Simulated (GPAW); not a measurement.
## In2O3 (R-3c): changed settings of a GW run in GPAW

A base run on In2O3 (R-3c), then changed inputs.

Main program and level: GPAW 26.7.0; LDA and many-body steps on it, plane waves.

**1. Starting point**

The structure is trigonal, space group R-3c (No. 167). The conventional cell has a = 5.487 Å, b = 5.487 Å, c = 14.510 Å, α = 90.00°, β = 90.00°, γ = 120.00°. Nearest to In lie 6 O at 2.12 to 2.26 Å. Nearest to O lie 4 In at 2.12 to 2.26 Å. Farther neighbours and most contacts between anions are not listed.

Structure file:

```xyz
10
Lattice="2.7435 1.5840 4.8367 -2.7435 1.5840 4.8367 0.0000 -3.1679 4.8367" Properties=species:S:1:pos:R:3 pbc="T T T"
In    0.0000    0.0000    5.1846
In    0.0000    0.0000    2.0704
In    0.0000    0.0000    9.3254
In    0.0000    0.0000   12.4396
O    -1.1084    1.5840    8.4642
O    -0.8176   -1.7519    8.4642
O     1.9259    0.1679    8.4642
O     1.1084   -1.5840    6.0458
O     0.8176    1.7519    6.0458
O    -1.9259   -0.1679    6.0458
```

The cell and positions come from the Crystallography Open Database and are kept as given unless a step says otherwise. This is not the form that In2O3 usually takes at ambient conditions.

**2. Base**

This step: GPAW 26.7.0; G0W0 on LDA, plane waves, PAW.

G0W0 replaces the xc potential by the self-energy, built once from these orbitals. Only a window of levels is corrected, while the sums run over the empty bands that the input names.

Input file run.py:

```python
import json
import numpy as np
from gpaw.mpi import world
from gpaw.response.g0w0 import G0W0

gw = G0W0('full.gpw',
    filename='gw',
    kpts=[0],
    bands=(42, 46),
    ecut=65,
    nbands=150,
    integrate_gamma='WS',
    ppa=True)
gw.calculate()
res = {mode: {k: v for k, v in r.items() if k != 'sigma_eskwn'}
       for mode, r in gw.all_results.items()}

if world.rank == 0:
    with open('result.json', 'w') as f:
        json.dump(res, f, default=lambda x: x.tolist())
```

Command:

```bash
mpirun -n 4 gpaw python run.py
```

Numbers of over 12 decimals in the logs are rounded to 6 here.

The program printed:

```text
Using integrator: PointIntegrator
FrequencyGridDescriptor(from 0.000+0.000j to 0.000+27.211j eV, 2 points)
Nonperiodic BCs:  [False False False]
Using integrator: PointIntegrator
FrequencyGridDescriptor(from 0.000+0.000j to 0.000+27.211j eV, 2 points)
Nonperiodic BCs:  [False False False]
  ___  _ _ _
 |   || | | |
 | | || | | |
 |__ ||_____|
 |___|

BZ k-points: Symmetries present (total): 6

  [... matrices ...]
8 k-points: 2 x 2 x 2 Monkhorst-Pack grid + [1/4,1/4,1/4]
4 k-points in the irreducible part of the Brillouin zone
       k-points in crystal coordinates                weights
   0:     0.00000000    0.00000000    0.00000000          1/8
   1:     0.50000000    0.00000000    0.00000000          3/8
   2:     0.50000000    0.50000000    0.00000000          3/8
   3:     0.50000000    0.50000000    0.50000000          1/8

Distributing spins, k-points and bands (1 x 1 x 4) over 4 processes
Number of blocks: 1

Quasi particle states:
k-points (IBZ indices): [0]
Band range: (42, 46)
  [... matrices ...]
Computational parameters:
Plane wave cut-off: 65 eV
Number of bands: 150
Coulomb cutoff: None
Broadening: 0.1 eV

fxc modes: GW
Kernel: RPA
Using Godby-Needs plasmon-pole approximation:
  Fitting energy: i*E0, E0 = 1.000 Hartree
Summing all q:

Calculating screened Coulomb potential
No Coulomb truncation
FrequencyGridDescriptor(from 0.000+0.000j to 0.000+27.211j eV, 2 points)
Removing empty qpoint cache files...

Calculating chi0 body with:
    Ground state adapter containing:
    Number of spins: 1
    Number of kpoints: 8
    Number of irreducible kpoints: 4
    Number of completely occupied states: 44
    Number of partially occupied states: 44
    Occupied states memory: 28.785706 M / cpu

    Linear response parametrization:
    q_c: [0.0, 0.0, 0.0]
    Number of frequency points: 2
    Planewave cutoff: 65.0
    Number of bands: 150
    Number of planewaves: 157
    Broadening (eta): 1e-06
    comm.size: 4
    kncomm.size: 4
    blockcomm.size: 1

    Memory estimate of potentially large arrays:
        chi0_wGG: 0.752228 M / cpu
Integrating chi0 body.

Symmetries of q_c:
    Direct symmetries (Uq -> q): 6
    Indirect symmetries (TUq -> q): 0
In total 6 allowed symmetries.

  [... matrices ...]
4 groups of equivalent kpoints. 50.0% reduction.

Integral kind: response function
Integrating chi0 head and wings.

Symmetries of q_c:
    Direct symmetries (Uq -> q): 6
    Indirect symmetries (TUq -> q): 0
In total 6 allowed symmetries.

  [... matrices ...]
4 groups of equivalent kpoints. 50.0% reduction.

Integral kind: response function wings

Calculating chi0 body with:
    Ground state adapter containing:
    Number of spins: 1
    Number of kpoints: 8
    Number of irreducible kpoints: 4
    Number of completely occupied states: 44
    Number of partially occupied states: 44
    Occupied states memory: 28.785706 M / cpu

    Linear response parametrization:
[... the further q-points ...]

Results:
f:      Occupation numbers
eps:     KS-eigenvalues [eV]
vxc:     KS vxc [eV]
exx:     Exact exchange [eV]
sigma:   Self-energies [eV]
dsigma:  Self-energy derivatives
Z:       Renormalization factors
qp:      QP-energies [eV]

k-point 0 (0): (0.000, 0.000, 0.000)                GW
band       f     eps     vxc     exx   sigma  dsigma       Z      qp
                                                                   GW
  42   1.000   5.261 -22.873 -27.682   4.880  -0.289   0.776   5.316
  43   1.000   5.261 -22.873 -27.682   4.880  -0.289   0.776   5.316
  44   0.000   6.478 -16.748 -12.293  -3.049  -0.207   0.829   7.643
  45   0.000  10.692 -14.845  -9.262  -3.756  -0.210   0.826  12.201
```

Wall time 29 s (4 MPI ranks of Arm Neoverse V2, shared host); peak memory 1.6 GiB.

This step gave:

| Item | Value |
| --- | --- |
| G0W0 gap on the points computed | 2.327 eV |
| least direct G0W0 gap on the computed points | 2.327 eV |
| Z at the valence top | 0.7759 |
| Z at the conduction bottom | 0.8287 |
| starting gap on the mesh | 1.217 eV |
| k of the valence top | 0, 0, 0 |
| k of the conduction bottom | 0, 0, 0 |

The gap on the mesh goes from 1.22 eV to 2.33 eV, a correction of +1.11 eV.

**3. Fewer bands**

Edit run.py of step 2 so:

```diff
@@ -10,3 +10,3 @@
     ecut=65,
-    nbands=150,
+    nbands=64,
     integrate_gamma='WS',
```

Command:

```bash
mpirun -n 4 gpaw python run.py
```

The program printed:

```text
Using integrator: PointIntegrator
FrequencyGridDescriptor(from 0.000+0.000j to 0.000+27.211j eV, 2 points)
Nonperiodic BCs:  [False False False]
Using integrator: PointIntegrator
FrequencyGridDescriptor(from 0.000+0.000j to 0.000+27.211j eV, 2 points)
Nonperiodic BCs:  [False False False]
  ___  _ _ _
 |   || | | |
 | | || | | |
 |__ ||_____|
 |___|

BZ k-points: Symmetries present (total): 6

  [... matrices ...]
8 k-points: 2 x 2 x 2 Monkhorst-Pack grid + [1/4,1/4,1/4]
4 k-points in the irreducible part of the Brillouin zone
       k-points in crystal coordinates                weights
   0:     0.00000000    0.00000000    0.00000000          1/8
   1:     0.50000000    0.00000000    0.00000000          3/8
   2:     0.50000000    0.50000000    0.00000000          3/8
   3:     0.50000000    0.50000000    0.50000000          1/8

Distributing spins, k-points and bands (1 x 1 x 4) over 4 processes
Number of blocks: 1

Quasi particle states:
k-points (IBZ indices): [0]
Band range: (42, 46)
  [... matrices ...]
Computational parameters:
Plane wave cut-off: 65 eV
Number of bands: 64
Coulomb cutoff: None
Broadening: 0.1 eV

fxc modes: GW
Kernel: RPA
Using Godby-Needs plasmon-pole approximation:
  Fitting energy: i*E0, E0 = 1.000 Hartree
Summing all q:

Calculating screened Coulomb potential
No Coulomb truncation
FrequencyGridDescriptor(from 0.000+0.000j to 0.000+27.211j eV, 2 points)
Removing empty qpoint cache files...

Calculating chi0 body with:
    Ground state adapter containing:
    Number of spins: 1
    Number of kpoints: 8
    Number of irreducible kpoints: 4
    Number of completely occupied states: 44
    Number of partially occupied states: 44
    Occupied states memory: 28.785706 M / cpu

    Linear response parametrization:
    q_c: [0.0, 0.0, 0.0]
    Number of frequency points: 2
    Planewave cutoff: 65.0
    Number of bands: 64
    Number of planewaves: 157
    Broadening (eta): 1e-06
    comm.size: 4
    kncomm.size: 4
    blockcomm.size: 1

    Memory estimate of potentially large arrays:
        chi0_wGG: 0.752228 M / cpu
Integrating chi0 body.

Symmetries of q_c:
    Direct symmetries (Uq -> q): 6
    Indirect symmetries (TUq -> q): 0
In total 6 allowed symmetries.

  [... matrices ...]
4 groups of equivalent kpoints. 50.0% reduction.

Integral kind: response function
Integrating chi0 head and wings.

Symmetries of q_c:
    Direct symmetries (Uq -> q): 6
    Indirect symmetries (TUq -> q): 0
In total 6 allowed symmetries.

  [... matrices ...]
4 groups of equivalent kpoints. 50.0% reduction.

Integral kind: response function wings

Calculating chi0 body with:
    Ground state adapter containing:
    Number of spins: 1
    Number of kpoints: 8
    Number of irreducible kpoints: 4
    Number of completely occupied states: 44
    Number of partially occupied states: 44
    Occupied states memory: 28.785706 M / cpu

    Linear response parametrization:
[... the further q-points ...]

Results:
f:      Occupation numbers
eps:     KS-eigenvalues [eV]
vxc:     KS vxc [eV]
exx:     Exact exchange [eV]
sigma:   Self-energies [eV]
dsigma:  Self-energy derivatives
Z:       Renormalization factors
qp:      QP-energies [eV]

k-point 0 (0): (0.000, 0.000, 0.000)                GW
band       f     eps     vxc     exx   sigma  dsigma       Z      qp
                                                                   GW
  42   1.000   5.261 -22.873 -27.682   5.087  -0.326   0.754   5.470
  43   1.000   5.261 -22.873 -27.682   5.089  -0.326   0.754   5.472
  44   0.000   6.478 -16.748 -12.293  -2.174  -0.215   0.823   8.356
  45   0.000  10.692 -14.845  -9.262  -2.714  -0.213   0.824  13.056
```

Run time: 10 s. Hardware: 4 MPI ranks; peak memory 1.4 GiB; 40 s of CPU time.

Numbers from this step:

```yaml
g0w0_gap_on_the_points_computed: 2.884 eV
least_direct_g0w0_gap_on_the_computed_points: 2.884 eV
z_at_the_valence_top: 0.7543
z_at_the_conduction_bottom: 0.8233
starting_gap_on_the_mesh: 1.217 eV
k_of_the_valence_top: 0, 0, 0
k_of_the_conduction_bottom: 0, 0, 0
```

**4. Wider window of levels**

Edit run.py of step 3 so:

```diff
@@ -8,5 +8,5 @@
     kpts=[0],
-    bands=(42, 46),
+    bands=(38, 48),
     ecut=65,
-    nbands=64,
+    nbands=150,
     integrate_gamma='WS',
```

Command:

```bash
mpirun -n 4 gpaw python run.py
```

The program printed:

```text
Using integrator: PointIntegrator
FrequencyGridDescriptor(from 0.000+0.000j to 0.000+27.211j eV, 2 points)
Nonperiodic BCs:  [False False False]
Using integrator: PointIntegrator
FrequencyGridDescriptor(from 0.000+0.000j to 0.000+27.211j eV, 2 points)
Nonperiodic BCs:  [False False False]
  ___  _ _ _
 |   || | | |
 | | || | | |
 |__ ||_____|
 |___|

BZ k-points: Symmetries present (total): 6

  [... matrices ...]
8 k-points: 2 x 2 x 2 Monkhorst-Pack grid + [1/4,1/4,1/4]
4 k-points in the irreducible part of the Brillouin zone
[...]
sigma:   Self-energies [eV]
dsigma:  Self-energy derivatives
Z:       Renormalization factors
qp:      QP-energies [eV]

k-point 0 (0): (0.000, 0.000, 0.000)                GW
band       f     eps     vxc     exx   sigma  dsigma       Z      qp
                                                                   GW
  38   1.000   4.917 -21.040 -26.438   5.268  -0.301   0.769   4.816
  39   1.000   4.917 -21.040 -26.438   5.268  -0.301   0.769   4.817
  40   1.000   5.016 -21.579 -26.595   5.039  -0.296   0.772   5.034
[...]
46   0.000  11.371 -19.180 -13.151  -3.366  -0.228   0.814  13.539
  47   0.000  12.458 -18.370 -12.156  -3.719  -0.254   0.798  14.448
```

The job ended after 32 s (4 MPI ranks; peak memory 1.6 GiB).

Numbers from this step:

* G0W0 gap on the points computed: 2.327 eV
* least direct G0W0 gap on the computed points: 2.327 eV
* starting gap on the mesh: 1.217 eV
* k of the valence top: 0, 0, 0
* k of the conduction bottom: 0, 0, 0

Against G0W0 in GPAW (2×2×2 mesh, 150 bands, screening to 65 eV, Godby-Needs plasmon pole), the gap moves by +0.000 eV.

**5. Fit frequency of the plasmon pole**

Edit run.py of step 4 so:

```diff
@@ -8,3 +8,3 @@
     kpts=[0],
-    bands=(38, 48),
+    bands=(42, 46),
     ecut=65,
@@ -12,3 +12,4 @@
     integrate_gamma='WS',
-    ppa=True)
+    ppa=True,
+    E0=5.0)
 gw.calculate()
```

Command:

```bash
mpirun -n 4 gpaw python run.py
```

The program printed:

```text
Using integrator: PointIntegrator
FrequencyGridDescriptor(from 0.000+0.000j to 0.000+5.000j eV, 2 points)
Nonperiodic BCs:  [False False False]
Using integrator: PointIntegrator
FrequencyGridDescriptor(from 0.000+0.000j to 0.000+5.000j eV, 2 points)
Nonperiodic BCs:  [False False False]
  ___  _ _ _
 |   || | | |
 | | || | | |
 |__ ||_____|
 |___|

BZ k-points: Symmetries present (total): 6

  [... matrices ...]
8 k-points: 2 x 2 x 2 Monkhorst-Pack grid + [1/4,1/4,1/4]
4 k-points in the irreducible part of the Brillouin zone
[...]
Results:
f:      Occupation numbers
eps:     KS-eigenvalues [eV]
vxc:     KS vxc [eV]
exx:     Exact exchange [eV]
sigma:   Self-energies [eV]
dsigma:  Self-energy derivatives
Z:       Renormalization factors
qp:      QP-energies [eV]

k-point 0 (0): (0.000, 0.000, 0.000)                GW
band       f     eps     vxc     exx   sigma  dsigma       Z      qp
                                                                   GW
  42   1.000   5.261 -22.873 -27.682   4.917  -0.399   0.715   5.338
  43   1.000   5.261 -22.873 -27.682   4.917  -0.399   0.715   5.337
  44   0.000   6.478 -16.748 -12.293  -2.937  -0.290   0.775   7.655
  45   0.000  10.692 -14.845  -9.262  -3.650  -0.300   0.769  12.178
```

Elapsed: 29 s, on 4 MPI ranks; peak memory 1.6 GiB; 1.9 min of CPU time.

Numbers from this step:

```
G0W0 gap on the points computed              : 2.317 eV
least direct G0W0 gap on the computed points : 2.317 eV
starting gap on the mesh                     : 1.217 eV
k of the valence top                         : 0, 0, 0
k of the conduction bottom                   : 0, 0, 0
```

Against G0W0 in GPAW (2×2×2 mesh, 150 bands, screening to 65 eV, Godby-Needs plasmon pole), the gap moves by −0.010 eV.

**6. Low response cutoff**

Edit run.py of step 5 so:

```diff
@@ -9,7 +9,6 @@
     bands=(42, 46),
-    ecut=65,
+    ecut=30,
     nbands=150,
     integrate_gamma='WS',
-    ppa=True,
-    E0=5.0)
+    ppa=True)
 gw.calculate()
```

Command:

```bash
mpirun -n 4 gpaw python run.py
```

The program printed:

```text
Using integrator: PointIntegrator
FrequencyGridDescriptor(from 0.000+0.000j to 0.000+27.211j eV, 2 points)
Nonperiodic BCs:  [False False False]
Using integrator: PointIntegrator
FrequencyGridDescriptor(from 0.000+0.000j to 0.000+27.211j eV, 2 points)
Nonperiodic BCs:  [False False False]
  ___  _ _ _
 |   || | | |
 | | || | | |
 |__ ||_____|
 |___|

BZ k-points: Symmetries present (total): 6

  [... matrices ...]
8 k-points: 2 x 2 x 2 Monkhorst-Pack grid + [1/4,1/4,1/4]
4 k-points in the irreducible part of the Brillouin zone
       k-points in crystal coordinates                weights
   0:     0.00000000    0.00000000    0.00000000          1/8
   1:     0.50000000    0.00000000    0.00000000          3/8
   2:     0.50000000    0.50000000    0.00000000          3/8
   3:     0.50000000    0.50000000    0.50000000          1/8

Distributing spins, k-points and bands (1 x 1 x 4) over 4 processes
Number of blocks: 1

Quasi particle states:
k-points (IBZ indices): [0]
Band range: (42, 46)
  [... matrices ...]
Computational parameters:
Plane wave cut-off: 30 eV
Number of bands: 150
Coulomb cutoff: None
Broadening: 0.1 eV

fxc modes: GW
Kernel: RPA
Using Godby-Needs plasmon-pole approximation:
  Fitting energy: i*E0, E0 = 1.000 Hartree
Summing all q:

Calculating screened Coulomb potential
No Coulomb truncation
FrequencyGridDescriptor(from 0.000+0.000j to 0.000+27.211j eV, 2 points)
Removing empty qpoint cache files...

Calculating chi0 body with:
    Ground state adapter containing:
    Number of spins: 1
    Number of kpoints: 8
    Number of irreducible kpoints: 4
    Number of completely occupied states: 44
    Number of partially occupied states: 44
    Occupied states memory: 28.785706 M / cpu

    Linear response parametrization:
    q_c: [0.0, 0.0, 0.0]
    Number of frequency points: 2
    Planewave cutoff: 30.0
    Number of bands: 150
    Number of planewaves: 59
    Broadening (eta): 1e-06
    comm.size: 4
    kncomm.size: 4
    blockcomm.size: 1

    Memory estimate of potentially large arrays:
        chi0_wGG: 0.106232 M / cpu
Integrating chi0 body.

Symmetries of q_c:
    Direct symmetries (Uq -> q): 6
    Indirect symmetries (TUq -> q): 0
In total 6 allowed symmetries.

  [... matrices ...]
4 groups of equivalent kpoints. 50.0% reduction.

Integral kind: response function
Integrating chi0 head and wings.

Symmetries of q_c:
    Direct symmetries (Uq -> q): 6
    Indirect symmetries (TUq -> q): 0
In total 6 allowed symmetries.

  [... matrices ...]
4 groups of equivalent kpoints. 50.0% reduction.

Integral kind: response function wings

Calculating chi0 body with:
    Ground state adapter containing:
    Number of spins: 1
    Number of kpoints: 8
    Number of irreducible kpoints: 4
    Number of completely occupied states: 44
    Number of partially occupied states: 44
    Occupied states memory: 28.785706 M / cpu

    Linear response parametrization:
[... the further q-points ...]

Results:
f:      Occupation numbers
eps:     KS-eigenvalues [eV]
vxc:     KS vxc [eV]
exx:     Exact exchange [eV]
sigma:   Self-energies [eV]
dsigma:  Self-energy derivatives
Z:       Renormalization factors
qp:      QP-energies [eV]

k-point 0 (0): (0.000, 0.000, 0.000)                GW
band       f     eps     vxc     exx   sigma  dsigma       Z      qp
                                                                   GW
  42   1.000   5.261 -22.873 -27.682   4.492  -0.265   0.791   5.010
  43   1.000   5.261 -22.873 -27.682   4.492  -0.265   0.791   5.010
  44   0.000   6.478 -16.748 -12.293  -3.281  -0.197   0.836   7.459
  45   0.000  10.692 -14.845  -9.262  -3.870  -0.203   0.832  12.116
```

Run time: 26 s. Hardware: 4 MPI ranks; peak memory 1.8 GiB.

This step gave:

```yaml
g0w0_gap_on_the_points_computed: 2.449 eV
least_direct_g0w0_gap_on_the_computed_points: 2.449 eV
z_at_the_valence_top: 0.7907
z_at_the_conduction_bottom: 0.8356
starting_gap_on_the_mesh: 1.217 eV
k_of_the_valence_top: 0, 0, 0
k_of_the_conduction_bottom: 0, 0, 0
```

(Part 1 of 2 ends here.)

[Paths, hosts, dates, memory and timing lines, banners, echoed tables and standing remarks are left out of the program output.]

[Logs are printed without paths, hosts, clocks, repeated set-up lines and the standing remarks that a program may print on its own settings, such as how far it seeks lower states.]

[Runs of the session that timed out or met a known fault of the program may be left out.]

[Hosts, paths, dates, database ids (printed as entryN), source tags and the programs' standing remarks are cut or masked in the printed files.]
